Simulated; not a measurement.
# Angle-resolved view of trilayer Nb2CS2, part 4 of 4

How far below the vacuum do the levels of trilayer Nb2CS2 lie, and where along the normal do they sit?

DFT, PBEsol, plane-wave PAW, default files, scalar-relativistic.

So far, work function, upper face (eV): step 3 (relaxation) 5.87; step 4 (layer-resolved bands, DOS and potential) 5.64.

### Step 5. Before relaxation

The unrelaxed cell shows how much of the result comes from relaxation.

input.yaml

```yaml
crystal:
  lattice:
    - [3.269, 0.0, 0.0]
    - [-1.6345, 2.831037045, 0.0]
    - [0.0, 0.0, 37.786302]
  atoms:
    - { symbol: S, position: [0.666666667, 0.333333333, 0.801515375] }
    - { symbol: Nb, position: [0.333333333, 0.666666667, 0.758086303] }
    - { symbol: C, position: [0.0, 0.0, 0.726193079] }
    - { symbol: Nb, position: [0.666666667, 0.333333333, 0.694299855] }
    - { symbol: S, position: [0.333333333, 0.666666667, 0.650870784] }
    - { symbol: S, position: [0.666666667, 0.333333333, 0.575322295] }
    - { symbol: Nb, position: [0.333333333, 0.666666667, 0.531893224] }
    - { symbol: C, position: [0.0, 0.0, 0.5] }
    - { symbol: Nb, position: [0.666666667, 0.333333333, 0.468106776] }
    - { symbol: S, position: [0.333333333, 0.666666667, 0.424677705] }
    - { symbol: S, position: [0.666666667, 0.333333333, 0.349129216] }
    - { symbol: Nb, position: [0.333333333, 0.666666667, 0.305700145] }
    - { symbol: C, position: [0.0, 0.0, 0.273806921] }
    - { symbol: Nb, position: [0.666666667, 0.333333333, 0.241913697] }
    - { symbol: S, position: [0.333333333, 0.666666667, 0.198484625] }
kpoints:
  mp_grid: { grid: [12, 12, 1] }
scf:
  occupations: { method: fermi_dirac, width: 0.02 }
  n_extra_bands: 14
hamiltonian:
  xc: pbesol
  pseudopotentials: { kind: paw }
output:
  forces: true
  write_potential: true
  volumetric_format: []
  dos:
    projected: true
    de: 0.05
    e_range: [-30, 12]
    method: { smearing: { sigma: 0.12, scheme: gaussian } }
  eigenstates:
    kpoints:
      - [0.33333333, 0.33333333, 0.0]
      - [0.3125, 0.3125, 0.0]
      - [0.29166667, 0.29166667, 0.0]
      - [0.27083333, 0.27083333, 0.0]
      - [0.25, 0.25, 0.0]
      - [0.22916667, 0.22916667, 0.0]
      # [... 30 more points ...]
      - [0.375, 0.25, 0.0]
      - [0.35416667, 0.29166667, 0.0]
    e_range: [-8.0, 6.0]
    unfold:
      supercell_matrix: [[1, 0, 0], [0, 1, 0], [0, 0, 1]]
      layers:
        axis: 3
        edges: [0.092626, 0.25786, 0.440623, 0.559377, 0.742139, 0.907373]
```

Run with:

```sh
dft run input.yaml --threads 4 --pin off --max-ram 14336MiB --backend cpu --events-out ev --progress --plain --runs-dir out
```

Numbers of over 12 decimals in the logs are rounded to 6 here.

What it wrote:

```text
[...]
Crystal: 15 atoms, lattice volume = 349.699 Å³
Basis set: ecut = 420 eV, 6955 PW (Γ), exchange–correlation on 48×48×512 points (8 copies of the dense FFT grid, shifted against one another)
Bands: 77, of which v1, the nominal top of the filled ones, is band 63 counted from 1 (62 counted from 0)
Symmetry: 12 space group operations
[...]
k-points: 19 of 144
[...]
SCF iter   1: F=—  HF=-33036.691365 eV  |F-HF|=—  |Δ(HF+E_count)|=         —  Δρ=5.22e-3  dr2=3.67e-1  ethr=1.77e-3  ⟨swp⟩=8.8  Hψ=7163  notcnv=0  defer=10
[...]
SCF iter   8: F=-33036.669416 eV  HF=-33036.669416 eV  |F-HF|=2.15e-8  |Δ(HF+E_count)|=   1.74e-8  Δρ=2.32e-6  dr2=3.54e-8  ethr=7.94e-11  ⟨swp⟩=18.3  Hψ=12582  notcnv=0
SCF 1 converged in 8 iterations: F = -33036.669416 eV  dr2 = 3.54e-8
[...]
WARN: The output density's exchange-correlation potential varies sharply where the density is thin. Do not read a vacuum level from v_tot or v_xc, or from such a field of the output density. On a cell that repeats whose density bears no net charge and no dipole along the vacuum's axis use v_es (v_loc + v_h of the components); under efield.dipole_correction with no amplitude use v_es + v_field, which holds any externa [...]
SCF converged after 8 iterations
Free energy (F): -33036.669416 eV
[...]
Internal energy: -33036.660499 eV  (E = F + TS)
E sigma→0 (E₀):  -33036.664958 eV
Entropy (-TS):   -0.008917 eV (-0.594 meV/atom)
Fermi energy:    6.624340 eV
[...]
--- Forces (eV/Å), atoms counted from 1 ---
  atom   1  S     -0.00000000    -0.00000000    -0.33121306
  atom   2  Nb    -0.00000000     0.00000000    -0.27909156
  atom   3  C      0.00000000     0.00000000     0.03034122
  atom   4  Nb     0.00000000    -0.00000000     0.29821546
  atom   5  S      0.00000000     0.00000000     0.32815850
  atom   6  S     -0.00000000    -0.00000000    -0.33377468
  atom   7  Nb    -0.00000000     0.00000000    -0.31421263
  atom   8  C      0.00000000     0.00000000     0.00000000
  atom   9  Nb     0.00000000    -0.00000000     0.31421263
  atom  10  S      0.00000000     0.00000000     0.33377468
  atom  11  S     -0.00000000    -0.00000000    -0.32815850
  atom  12  Nb    -0.00000000     0.00000000    -0.29821546
  atom  13  C     -0.00000000    -0.00000000    -0.03034122
  atom  14  Nb    -0.00000000    -0.00000000     0.27909156
  atom  15  S      0.00000000     0.00000000     0.33121306
  max |Σ_I F_I| component: 1.67e-16 eV/Å
--- Band table (eV; the first three rows and the last of 19) ---
  k-point 0: bands = [... 59 lower, 5.8916, 6.2220, 6.4976, 6.5285, 6.5285, 6.5723, 6.5723, 6.6307, ... 10 higher]
  k-point 1: bands = [... 59 lower, 5.5727, 6.0465, 6.1450, 6.2039, 6.7965, 6.8362, 6.8889, 6.8982, ... 10 higher]
  k-point 2: bands = [... 59 lower, 5.3068, 5.5847, 5.6482, 5.7505, 6.9970, 7.0263, 7.0856, 7.1596, ... 10 higher]
  k-point 18: bands = [... 59 lower, 3.6978, 7.1822, 7.3186, 7.4899, 7.4981, 7.4981, 7.5080, 7.5080, ... 10 higher]
```

Wall time 21 s (4 threads of Arm Neoverse V2, shared host); peak memory 1.3 GiB.

Numbers from this step:

```
free energy               : -33036.6694 eV
energy at zero smearing   : -33036.6650 eV
smearing term TS          : 0.008917 eV
Fermi energy              : 6.624 eV
DOS at the Fermi level    : 5.406 states/eV/cell
work function, upper face : 5.568 eV
work function, lower face : 5.568 eV
```

A(k,E), total over k along the path and E. Zero: Fermi level.

Values in eV⁻¹, 12 rows by 16 columns, each cell a mean:
```
2.7 3.9 3.6 5.1 6.0 5.9 5.6 5.6 5.5 4.5 5.9 6.0 5.0 6.3 6.7 2.5
6.8 2.1 0.9 0.9 2.7 3.9 3.1 3.4 4.7 5.6 4.1 1.8 1.5 0.9 1.7 6.8
1.8 4.8 5.3 4.2 3.8 5.2 8.3 6.9 3.4 1.3 0.6 0.4 0.4 0.5 1.9 2.0
0.4 0.5 1.4 2.8 3.9 5.4 8.1 7.5 4.5 1.8 1.1 1.3 1.7 2.7 1.9 0.4
0.4 0.5 1.0 3.0 6.0 7.8 5.2 6.2 7.9 8.2 6.9 5.2 4.3 2.2 0.6 0.4
2.1 3.4 5.8 7.2 6.9 5.4 5.4 5.3 6.0 6.0 6.2 7.4 7.7 7.2 4.0 2.2
9.2 8.5 6.9 4.9 5.1 4.1 2.1 2.8 4.5 3.9 3.5 2.7 2.4 3.8 7.5 9.1
7.0 7.7 7.3 6.9 5.0 3.4 4.0 3.6 4.2 7.1 7.5 8.7 9.2 9.7 9.3 7.1
9.2 7.4 7.4 6.8 3.9 4.4 4.7 4.7 3.8 4.5 6.3 5.5 4.7 4.2 5.3 9.0
3.7 4.0 3.4 2.9 3.9 1.8 0.8 1.0 2.8 3.6 3.3 2.0 2.1 2.3 3.7 3.8
0.4 0.5 0.4 0.3 0.6 2.2 2.8 2.7 1.5 0.5 0.6 2.6 3.0 3.0 1.4 0.4
0.2 0.2 0.2 0.2 0.2 0.2 0.3 0.3 0.2 0.2 0.2 0.3 0.5 0.4 0.2 0.2
```
Columns: k along the path (Å⁻¹) from 0 to 3.03; rows upwards: E (eV) from -7.7 to 2.01.

Peaks of A(k,E) at the labelled points: for each region the eleven nearest the zero at most, each over 6 % of that point's highest, and the highest may be left out; weight and spread sum the levels within three half widths or 0.3 eV, so near peaks share levels. Peaks of the spectral function, the first 40 of 64 rows:

```
point  weight on  E (eV)  A (1/eV)  weight near the peak  rms spread of levels (eV)
    K      total   -5.26     14.69                    10                      0.177
    K      total   -4.86     10.32                    12                      0.227
    K      total   -3.78     15.27                     9                      0.146
    K      total   -3.44     9.504                    11                      0.216
    K      total   -2.96      10.2                     6                      0.147
    K      total    0.88     16.02                     9                      0.115
    K        top   -5.26     1.261                 1.396                      0.204
    K        top   -4.84      2.14                 1.442                      0.207
    K        top    -3.3     2.866                 2.106                      0.182
    K        top    0.86     2.066                 1.164                      0.104
    K     middle   -5.24      3.67                 1.951                      0.108
    K     middle   -4.72      1.47                 0.802                      0.149
    K     middle   -3.74     3.325                 1.724                      0.061
    K     middle   -2.94     1.994                 0.885                      0.035
    K     middle     0.9     4.583                 2.477                      0.123
    Γ      total   -6.52     4.071                     3                      0.144
    Γ      total   -4.56     13.33                     7                       0.09
    Γ      total   -3.84     3.206                     1                          0
    Γ      total   -3.22     2.887                     1                          0
    Γ      total   -2.06      13.8                     8                      0.172
    Γ      total   -0.76     14.17                     8                      0.194
    Γ      total   -0.06     15.76                     9                      0.132
    Γ      total    1.36     13.03                     6                      0.018
    Γ        top    -6.5     0.611                 0.398                      0.126
    Γ        top   -4.56     1.299                 0.659                      0.091
    Γ        top   -3.84     0.521                 0.187                          0
    Γ        top   -3.22     0.526                 0.195                          0
    Γ        top   -2.06     2.238                 1.329                      0.178
    Γ        top   -0.76     1.826                 1.037                        0.2
    Γ        top   -0.06     2.162                 1.177                      0.125
    Γ        top    1.34      1.93                 0.876                      0.001
    Γ     middle   -6.66     0.987                 0.801                      0.175
    Γ     middle   -6.32     1.048                 0.801                      0.175
    Γ     middle   -4.52     4.143                 2.093                      0.072
    Γ     middle   -3.22     0.589                 0.203                          0
    Γ     middle   -2.04     2.811                 1.532                      0.157
    Γ     middle   -0.74     4.095                 2.258                      0.173
    Γ     middle    0.02      2.11                 1.345                      0.182
    Γ     middle    1.38     3.952                 1.832                      0.001
    M      total   -6.64     6.111                     3                      0.043
```

The DOS has structure finer than the step of the table below, so its rows give means over 1 eV, whole bins alone (the curve runs from -15.8 to 1.73 eV). Peaks (eV: height): total -12.4: 14.3, -5.2: 12.9, -4.4: 23.3, -2.3: 16.1; S 3p -5.2: 5.91, -4.4: 5.75, -2.3: 9.85, 0.2: 2.06; Nb 4d -10.9: 2.75, -4.4: 9.53, -2.3: 4.58, -0.6: 3.44; C 2p -4.4: 7.07; S 3s -12.4: 11.1.

* holds the states left over by the projection beside any projected weight of its own. The DOS by E, zero at the Fermi level; means over each step; 7 of 8 lines; values in states/eV/cell:

```
E (eV)    total     S 3p    Nb 4d     C 2p     S 3s     C 2s   Nb 5s
   -15        0        0        0        0        0        0       0
   -14    0.735  0.00843  0.00953  0.00191    0.444   0.0148   0.251
   -13     6.09    0.140    0.554   0.0222     4.39   0.0567   0.859
   -12     5.17   0.0733    0.821  0.00666     4.05   0.0386   0.136
   -11     5.99   0.0270     1.34   0.0138    0.512     3.33   0.554
   -10  0.00889   3.4e-5  0.00170        0  0.00140  0.00522  2.1e-4
    -9        0        0        0        0        0        0       0
    -8        0        0        0        0        0        0       0
    -7    0.385   0.0917    0.148   0.0900  0.00609   8.2e-4  0.0452
    -6     4.81     1.00     1.77     1.34    0.147   0.0184   0.457
    -5     10.8     4.25     3.53     2.17    0.159   0.0371   0.451
    -4     15.6     4.70     6.18     3.97    0.209   0.0548  0.0876
    -3     10.6     5.99     3.37    0.596    0.279   0.0691  0.0875
    -2     10.7     6.44     3.10    0.550    0.239   0.0926  0.0930
    -1     5.53     2.47     2.31    0.569   0.0335   0.0147  0.0235
     0     4.29     1.41     2.42    0.346   0.0150   0.0121  0.0152
     1     5.78    0.834     4.34    0.378   0.0424   0.0216  0.0382
```

This run's widths, added to any smearing of the DOS itself: Gaussian 0.1 eV, Lorentzian 0.2 eV. Intensity against binding energy, zero at the Fermi level; values in % of the maximum within 13 eV:

```
binding energy (eV)  21.2 eV  100 eV  600 eV  1486.7 eV  5950 eV
                 -1    0.868   0.933    1.05      0.687    0.255
                  0     11.4    8.83    12.8       8.47     2.80
                  1     28.0    29.6    33.1       21.2     7.08
                  2     47.2    76.1    65.3       40.7     15.2
                  3     45.3    70.9    62.1       39.2     15.1
                  4     72.3    56.3    73.4       48.7     17.4
                  5     47.9    45.6    52.4       34.8     14.2
                  6     23.4    15.3    23.5       16.7     8.10
                  7     2.15    1.81    2.39       1.67    0.810
                  8    0.724   0.826    1.00      0.736    0.422
                  9    0.487   0.750   0.930      0.739    0.511
                 10    0.709    1.36    1.87       1.56     1.16
                 11     18.7    25.9    42.5       33.7     22.3
                 12        -    27.1    31.1       30.9     30.7
                 13        -    38.3    42.2       44.0     47.5
                 14        -    3.55    4.32       4.88     5.89
                 15        -   0.695   0.798      0.784    0.789
```

The planar mean, electrostatic potential oscillates, so the rows of the table below give means over windows of 1 Å about each position, cut where the curve ends. Its maxima inside the range that stand out by 2 % of the span (Å: eV): 8.3: -5.45, 10.0: -8.95, 10.6: -8.98, 12.5: -5.41, 14.6: 4.64, 16.7: -5.43, 18.6: -8.92, 19.2: -8.92, 21.1: -5.43, 23.2: 4.64, 25.2: -5.41, 27.2: -8.98, 27.7: -8.95, 29.5: -5.45. Its first 14 minima: 7.7: -7.36, 9.2: -18.8, 10.3: -9.61, 11.5: -18.8, 13.0: -7.35, 16.2: -7.34, 17.7: -18.8, 18.9: -9.57, 20.1: -18.8, 21.6: -7.34, 24.8: -7.35, 26.3: -18.8, 27.5: -9.61, 28.6: -18.8.

From the Fermi level. Planar mean, electrostatic potential against z; means over each step:

z (Å), planar mean, electrostatic potential (eV) and a bar from the least value:
```
        0        5.6 ##############################
        1        5.6 ##############################
        2        5.6 ##############################
        3        5.6 ##############################
        4        5.6 ##############################
        5        5.5 ##############################
        6        5.0 #############################
        7       -2.6 ###################
        8       -6.7 #############
        9      -15.7 #
       10      -10.3 ########
       11      -12.7 #####
       12      -12.5 #####
       13       -6.6 #############
       14        0.7 #######################
       15        2.8 ##########################
       16       -6.2 ##############
       17       -9.5 #########
       18      -14.8 ##
       19       -9.4 #########
       20      -16.1 
       21       -7.6 ############
       22       -4.9 ################
       23        3.8 ############################
       24       -1.6 ####################
       25       -6.6 #############
       26      -14.9 ##
       27      -10.9 #######
       28      -11.8 ######
       29      -13.7 ###
       30       -6.6 #############
       31       -0.3 ######################
       32        5.3 ##############################
       33        5.6 ##############################
       34        5.6 ##############################
       35        5.6 ##############################
       36        5.6 ##############################
       37        5.6 ##############################
```

Spectra as before, but with a recipe of its own (widths, and in some runs the light), which changes peak heights and what is resolved: Gaussian 0.1 eV, Lorentzian 0.2 eV plus 0 times the binding energy, linear light, analyser at 54.7°, emission 75° from the normal, Fermi edge at 77 K; some photon energies differ too.

Levels are drawn here with a half width of 0.15 eV, so heights of A(k,E) don't compare between steps with other widths.

Side by side:

```
                               quantity  this run  base run  difference
         work function, upper face (eV)    5.5683     5.641     -0.0727
         work function, lower face (eV)    5.5683     5.641     -0.0727
DOS at the Fermi level (states/eV/cell)    5.4061    5.0994       0.307
```

One result that differs is the work function, upper face, 5.57 eV against 5.64 eV.

### Step 6. Results

```json
{"work function": "5.64 eV", "Nb 4d centre of the filled part above −10 eV, from the plotted curve, middle": "-3.43 eV"}
```

In words: The Fermi level of trilayer Nb2CS2 lies 5.64 eV below the vacuum. At 21.2 eV the valence spectrum has its highest listed peaks within 10.8 eV at 2.5 eV (Nb 4d) and 4.3 eV (Nb 4d). At 1486.7 eV the valence spectrum has its highest listed peaks within 13 eV at 2.5 eV (Nb 4d), 4.3 eV (Nb 4d), 11.1 eV (mixed, S 3s leading) and 12.5 eV (S 3s). The shell named is the one with most of the intensity, cross sections included, not always the one with most states there. In the main run, from 1486.7 eV towards hard X-rays the S 3s share grows by 34 points, as its cross section falls more slowly with photon energy than those of the shells it gains on. With the starting positions, the work function moves from 5.64 to 5.57 eV. The run has no spin polarisation and ends without a clear gap; magnetic or distorted states weren't searched for. The in-plane lattice is the parent's, not this functional's own.

[Logs are printed without paths, hosts, clocks, repeated set-up lines and the standing remarks that a program may print on its own settings, such as how far it seeks lower states.]

[Hosts, paths, dates, database ids (printed as entryN), source tags and the programs' standing remarks are cut or masked in the printed files.]

[Maps of the electrostatic potential energy from the program leave out the sawtooth potential of an applied field or a dipole correction, so their vacuum need not be flat; work functions include it.]
